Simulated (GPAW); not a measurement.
# GaSb: convergence and level of theory in optics

How far do the settings move the optical read-outs of GaSb? The cell comes from an older database entry, whose edges can differ from later determinations, mostly by under a per cent.

Main program and level: GPAW 26.7.0; DFT, PBE, plane-wave PAW (GPAW data sets), scalar-relativistic, RPA, optical limit.

The database entry behind the starting cell differs from later determinations by our own check (about 0.4 % long), so it need not match the best structure at ambient conditions.

### 1. Starting point

The structure is cubic, space group F-43m (No. 216). Conventional cell: a = 6.118 Å, b = 6.118 Å, c = 6.118 Å, α = 90.00°, β = 90.00°, γ = 90.00°. Nearest to Sb lie 4 Ga at 2.65 Å. Nearest to Ga lie 4 Sb at 2.65 Å. Farther neighbours are not listed.

### 2. Ground state

The self-consistent density comes first; it also tells whether there is a gap, which decides the occupations and the need for a Drude term.

This step: DFT, PBE, plane-wave PAW (GPAW data sets), scalar-relativistic, ground state (GPAW 26.7.0).

Contents of gs.py:

```python
from ase import Atoms
from ase.dft.bandgap import bandgap
from gpaw import GPAW, PW, FermiDirac

atoms = Atoms(['Sb', 'Ga'],
              cell=[[0.000000000000, 3.059000000000, 3.059000000000],
                    [3.059000000000, 0.000000000000, 3.059000000000],
                    [3.059000000000, 3.059000000000, 0.000000000000]],
              scaled_positions=[[0.750000000000, 0.750000000000, 0.750000000000],
                                [0.000000000000, 0.000000000000, 0.000000000000]],
              pbc=[True, True, True])
atoms.calc = GPAW(mode=PW(450), xc='PBE', kpts={'size': (6, 6, 6), 'gamma': True},
                  occupations=FermiDirac(0.05), maxiter=150, txt='gs.txt')
print('energy (eV)', atoms.get_potential_energy())
print('Fermi level (eV)', atoms.calc.get_fermi_level())
print('valence electrons', atoms.calc.get_number_of_electrons())
print('gap (eV)', bandgap(atoms.calc, output=None)[0])
print('direct gap (eV)', bandgap(atoms.calc, direct=True, output=None)[0])
atoms.calc.write('gs.gpw')
```

Command:

```console
> OMP_NUM_THREADS=1 python gs.py
```

Numbers of over 12 decimals in the logs are rounded to 6 here.

Output:

```text
__  _  _
 | _ |_)|_||  |
 |__||  | ||/\| - 26.7.0

Versions:
  Python: 3.12.14
  ASE:    3.29.0
  Numpy:  2.5.5
  Scipy:  1.18.1
  Libxc:  7.0.0

Input parameters:
  mode=PW(ecut=450.000000),
  kpts=MonkhorstPack(size=(6, 6, 6), gamma=True),
  maxiter=150,
  occupations=Occupations(name='fermi-dirac', width=0.05, fixmagmom=False),
  xc=XC(name='PBE')

Diagonalizing LCAO Hamiltonian
Converting LCAO to pw mode

[...]
|          1 |       -23.849 |     2.000 |
|          2 |       -23.849 |     2.000 |
[...]
|         11 |         7.701 |     0.000 |
|         12 |         7.701 |     0.000 |

Gap: 0.089 eV
Transition (v -> c):
  (s=0, k=0, n=8, [0.00, 0.00, 0.00]) -> (s=0, k=0, n=9, [0.00, 0.00, 0.00])
No difference between direct/indirect transitions

--- standard output ---
energy (eV) -7.579275
Fermi level (eV) 4.970558
valence electrons 18.0
gap (eV) 0.088631
direct gap (eV) 0.088631
[key lines of the parts left out:]
Converged in 9 steps
Free energy:      -7.579748
dipole moment: (-11.037034, -11.037034, -11.037034)  # |e|*Ang
```

Run time: 4.1 s. Hardware: 1 thread of AMD EPYC 9R45, shared host; peak memory 0.15 GiB.

Read-outs, printed or worked out from the files:

- energy: -7.579 eV
- Fermi energy: 4.971 eV
- electrons: 18

The gap, 0.09 eV, is so small that the occupations stay smeared, and the carriers that the smearing makes get a Drude term.

### 3. Bands for the response

At the fixed density, many empty bands are solved on the mesh of the response, since the spectrum sums over them.

This step: DFT, PBE, plane-wave PAW (GPAW data sets), scalar-relativistic, bands at fixed density (GPAW 26.7.0).

Contents of nscf.py:

```python
from ase.dft.bandgap import bandgap
from gpaw import GPAW, FermiDirac

calc = GPAW('gs.gpw').fixed_density(kpts={'size': (12, 12, 12), 'gamma': True}, nbands=44, convergence={'bands': 38},
                                    occupations=FermiDirac(0.05), txt='nscf.txt')
print('gap (eV)', bandgap(calc, output=None)[0])
print('direct gap (eV)', bandgap(calc, direct=True, output=None)[0])
print('top band over the Fermi level (eV)', min(calc.get_eigenvalues(kpt=k)[37] for k in range(len(calc.get_ibz_k_points()))) - calc.get_fermi_level())
calc.write('full.gpw', mode='all')
```

Command:

```console
> OMP_NUM_THREADS=1 python nscf.py
```

Output:

```text
Diagonalizing LCAO Hamiltonian
Converting LCAO to pw mode
convergence criteria:
- Maximum integral of absolute [eigenst]ate change: 4e-08 eV^2 / valence electron
maximum number of iterations: 150

SCF iterations
|iter     |      energy | eigst |  dens |
|iter:   1||             | +3.64 |       |
|iter:   2||             | +2.27 |       |
|iter:   3||             | +1.37 |       |
[...]
|iter:  14||             | -6.63 |       |
|iter:  15||             | -7.20 |       |
|iter:  16||             | -7.64c|       |
SCF steps: 16
  __  _  _
 | _ |_)|_||  |
 |__||  | ||/\| - 26.7.0

Versions:
  Python: 3.12.14
  ASE:    3.29.0
  Numpy:  2.5.5
  Scipy:  1.18.1
  Libxc:  7.0.0

Input parameters:
  mode=PW(ecut=450.000000),
  convergence={'bands': 38},
  gpts=array([24, 24, 24]),
  kpts=MonkhorstPack(size=(12, 12, 12), gamma=True),
  maxiter=150,
  nbands=44,
  occupations=Occupations(name='fermi-dirac', width=0.05, fixmagmom=False),
  parallel={},
  xc=XC(name='PBE')

--- standard output ---
gap (eV) 0.088631
direct gap (eV) 0.088631
top band over the Fermi level (eV) 28.272496
```

Wall time 53 s (1 thread); peak memory 0.23 GiB.

### 4. Dielectric function, RPA

Local fields let the induced charge screen the field inside the cell, which as a rule lowers ε, most along directions where the density is uneven.

This step: DFT, PBE, plane-wave PAW (GPAW data sets), scalar-relativistic, RPA, optical limit (GPAW 26.7.0).

Contents of df.py:

```python
from gpaw.response.df import DielectricFunction

df = DielectricFunction('full.gpw', frequencies={'type': 'nonlinear', 'domega0': 0.03, 'omega2': 8},
                        ecut=50,
                        eta=0.2,
                        nbands=38,
                        rate=0.1,
                        txt='df.txt')
for direction in ['x']:
    df.get_dielectric_function(xc='RPA', direction=direction, filename=f'df_{direction}.csv')
```

Command:

```console
> OMP_NUM_THREADS=1 python df.py
```

Output:

```text
Using integrator: PointIntegrator
NonLinearFrequencyDescriptor(from 0.000 to 60.499 eV, 489 points)
Nonperiodic BCs:  [False False False]
Using integrator: PointIntegrator
NonLinearFrequencyDescriptor(from 0.000 to 60.499 eV, 489 points)
Nonperiodic BCs:  [False False False]
Using integrator: PointIntegrator

Calculating chi0 body with:
    Ground state adapter containing:
    Number of spins: 1
    Number of kpoints: 1728
    Number of irreducible kpoints: 72
    Number of completely occupied states: 6
    Number of partially occupied states: 10

[...]
Integral kind: spectral function wings

Calculating drude chi0 with:
    Number of frequency points:489
    Plasma frequency decay rate: 0.1 eV

    Ground state adapter containing:
    Number of spins: 1
    Number of kpoints: 1728
    Number of irreducible kpoints: 72
    Number of completely occupied states: 6
    Number of partially occupied states: 10

Symmetries of q_c:
    Direct symmetries (Uq -> q): 24
    Indirect symmetries (TUq -> q): 24
In total 48 allowed symmetries.

72 groups of equivalent kpoints. 95.833333% reduction.

Integral kind: intraband
Plasma frequency:
[[0.21+0.j 0.  -0.j 0.  +0.j]
 [0.  -0.j 0.21+0.j 0.  +0.j]
 [0.  +0.j 0.  +0.j 0.21+0.j]]
```

Run time: 9.3 s. Hardware: 1 thread; peak memory 0.31 GiB.

The Im ε, E ∥ x has structure finer than the step of the table below, so its rows give means over 0.5 eV, whole bins alone (the curve runs from 0.305 to 15.0 eV). Peaks (eV: height): 1.56: 16.3, 3.55: 18.0.

Sum at mesh points, not converged in k. Table of Im ε, E ∥ x by photon energy; means over each step:

photon energy (eV), Im ε, E ∥ x and a bar:
```
      1.0        6.2 ##########
      1.5       13.4 #######################
      2.0       12.0 ####################
      2.5       11.9 ####################
      3.0       14.4 #########################
      3.5       17.4 ##############################
      4.0       15.2 ##########################
      4.5       11.2 ###################
      5.0        7.9 #############
      5.5        6.0 ##########
      6.0        5.0 ########
      6.5        3.0 #####
      7.0        2.5 ####
      7.5        2.2 ###
      8.0        2.0 ###
      8.5        1.6 ##
      9.0        1.3 ##
      9.5        1.2 ##
     10.0        0.9 #
     10.5        0.8 #
     11.0        0.7 #
     11.5        0.6 
     12.0        0.5 
     12.5        0.5 
     13.0        0.4 
     13.5        0.4 
     14.0        0.3 
     14.5        0.3
```

### 5. ALDA kernel

The adiabatic LDA kernel adds short-range exchange and correlation to the response; in crystals it binds no excitons.

This step: DFT, PBE, plane-wave PAW (GPAW data sets), scalar-relativistic, linear-response TDDFT with the ALDA kernel, optical limit (GPAW 26.7.0).

df.py, as its differences from that of step 4:

```diff
@@ -9,2 +9,2 @@
 for direction in ['x']:
-    df.get_dielectric_function(xc='RPA', direction=direction, filename=f'df_{direction}.csv')
+    df.get_dielectric_function(xc='ALDA', direction=direction, filename=f'df_{direction}.csv')
```

Command:

```console
> OMP_NUM_THREADS=1 python df.py
```

Output:

```text
Using integrator: PointIntegrator
NonLinearFrequencyDescriptor(from 0.000 to 60.499 eV, 489 points)
Nonperiodic BCs:  [False False False]
Using integrator: PointIntegrator
NonLinearFrequencyDescriptor(from 0.000 to 60.499 eV, 489 points)
Nonperiodic BCs:  [False False False]
Using integrator: PointIntegrator

Calculating chi0 body with:
    Ground state adapter containing:
    Number of spins: 1
    Number of kpoints: 1728
    Number of irreducible kpoints: 72
    Number of completely occupied states: 6
    Number of partially occupied states: 10

[...]
Integral kind: spectral function wings

Calculating drude chi0 with:
    Number of frequency points:489
    Plasma frequency decay rate: 0.1 eV

    Ground state adapter containing:
    Number of spins: 1
    Number of kpoints: 1728
    Number of irreducible kpoints: 72
    Number of completely occupied states: 6
    Number of partially occupied states: 10

Symmetries of q_c:
    Direct symmetries (Uq -> q): 24
    Indirect symmetries (TUq -> q): 24
In total 48 allowed symmetries.

72 groups of equivalent kpoints. 95.833333% reduction.

Integral kind: intraband
Plasma frequency:
[[0.21+0.j 0.  -0.j 0.  -0.j]
 [0.  -0.j 0.21+0.j 0.  -0.j]
 [0.  -0.j 0.  -0.j 0.21+0.j]]
```

Elapsed: 11 s, on 1 thread; peak memory 0.6 GiB.

The Im ε has structure finer than the step of the table below, so its rows give means over 0.5 eV, whole bins alone (the curve runs from 0.305 to 15.0 eV). Peaks (eV: height): base run 1.56: 16.3, 3.55: 18.0; ALDA kernel 1.56: 17.1, 3.51: 19.3.

The runs together. The Im ε by photon energy; means over each step:

```csv
photon energy (eV),base run,ALDA kernel
1.0,6.24,6.51
1.5,13.4,14.1
2.0,12.0,12.8
2.5,11.9,13.0
3.0,14.4,15.9
3.5,17.4,18.8
4.0,15.2,15.8
4.5,11.2,11.2
5.0,7.89,7.86
5.5,5.98,6.02
6.0,4.98,4.78
6.5,2.99,2.90
7.0,2.46,2.41
7.5,2.23,2.22
8.0,2.00,1.96
8.5,1.59,1.54
9.0,1.33,1.31
9.5,1.22,1.16
10.0,0.907,0.865
10.5,0.799,0.768
11.0,0.660,0.633
11.5,0.578,0.569
12.0,0.538,0.528
12.5,0.495,0.479
13.0,0.388,0.373
13.5,0.355,0.349
14.0,0.330,0.323
14.5,0.302,0.296
```

### 6. Carrier damping, 0.4 eV

The Drude term's damping is changed.

This step: DFT, PBE, plane-wave PAW (GPAW data sets), scalar-relativistic, RPA, optical limit (GPAW 26.7.0).

Contents of df.py:

```python
from gpaw.response.df import DielectricFunction

df = DielectricFunction('full.gpw', frequencies={'type': 'nonlinear', 'domega0': 0.03, 'omega2': 8},
                        ecut=50,
                        eta=0.2,
                        nbands=38,
                        rate=0.4,
                        txt='df.txt')
for direction in ['x']:
    df.get_dielectric_function(xc='RPA', direction=direction, filename=f'df_{direction}.csv')
```

Command:

```console
> OMP_NUM_THREADS=1 python df.py
```

Output:

```text
Using integrator: PointIntegrator
NonLinearFrequencyDescriptor(from 0.000 to 60.499 eV, 489 points)
Nonperiodic BCs:  [False False False]
Using integrator: PointIntegrator
NonLinearFrequencyDescriptor(from 0.000 to 60.499 eV, 489 points)
Nonperiodic BCs:  [False False False]
Using integrator: PointIntegrator

Calculating chi0 body with:
    Ground state adapter containing:
    Number of spins: 1
    Number of kpoints: 1728
    Number of irreducible kpoints: 72
    Number of completely occupied states: 6
    Number of partially occupied states: 10

[...]
Integral kind: spectral function wings

Calculating drude chi0 with:
    Number of frequency points:489
    Plasma frequency decay rate: 0.4 eV

    Ground state adapter containing:
    Number of spins: 1
    Number of kpoints: 1728
    Number of irreducible kpoints: 72
    Number of completely occupied states: 6
    Number of partially occupied states: 10

Symmetries of q_c:
    Direct symmetries (Uq -> q): 24
    Indirect symmetries (TUq -> q): 24
In total 48 allowed symmetries.

72 groups of equivalent kpoints. 95.833333% reduction.

Integral kind: intraband
Plasma frequency:
[[0.21+0.j 0.  -0.j 0.  +0.j]
 [0.  -0.j 0.21+0.j 0.  +0.j]
 [0.  +0.j 0.  +0.j 0.21+0.j]]
```

The job ended after 8.9 s (1 thread; peak memory 0.31 GiB).

The runs together. The Im ε by photon energy; read off at these points:

```csv
photon energy (eV),base run,"carrier damping, 0.4 eV"
0.5,6.00,-
1.0,6.62,-
1.5,15.5,15.5
2.0,11.7,11.7
2.5,12.2,12.2
3.0,14.4,14.4
3.5,17.9,17.9
4.0,15.3,15.3
4.5,10.8,10.8
5.0,8.02,8.02
5.5,5.79,5.79
6.0,5.01,5.01
6.5,2.86,2.86
7.0,2.46,2.46
7.5,2.31,2.31
8.0,2.02,2.02
8.5,1.60,1.60
9.0,1.30,1.30
9.5,1.22,1.22
10.0,0.903,0.903
10.5,0.797,0.797
11.0,0.652,0.652
11.5,0.575,0.575
12.0,0.531,0.531
12.5,0.498,0.498
13.0,0.381,0.381
13.5,0.353,0.353
14.0,0.331,0.331
14.5,0.307,0.307
```

### 7. Results

What this shows: The carriers' damping of 0.1 eV is typed, not computed; it shapes the response at the lowest energies. Spin-orbit coupling is left out although heavy atoms are present. The gap is so small that the smearing puts carriers across it; at a true gap they would be absent, and excitons are missing too. GPAW's carrier term has the form −ωp²/(ω + i·rate)², which damps like twice the rate and fails at low energy, so the curves leave the lowest energies out. In the base run the sum runs over mesh points 0.15 Å⁻¹ apart with no interpolation, so peaks are partly noise of the mesh, and the Drude plasma energy, a sum over the Fermi surface, isn't converged.

[Machine, clock and banner lines and Python warnings are left out of the logs.]

[Logs are printed without paths, hosts, clocks, repeated set-up lines and the standing remarks that a program may print on its own settings, such as how far it seeks lower states.]

[Hosts, paths, dates, database ids (printed as entryN), source tags and the programs' standing remarks are cut or masked in the printed files.]
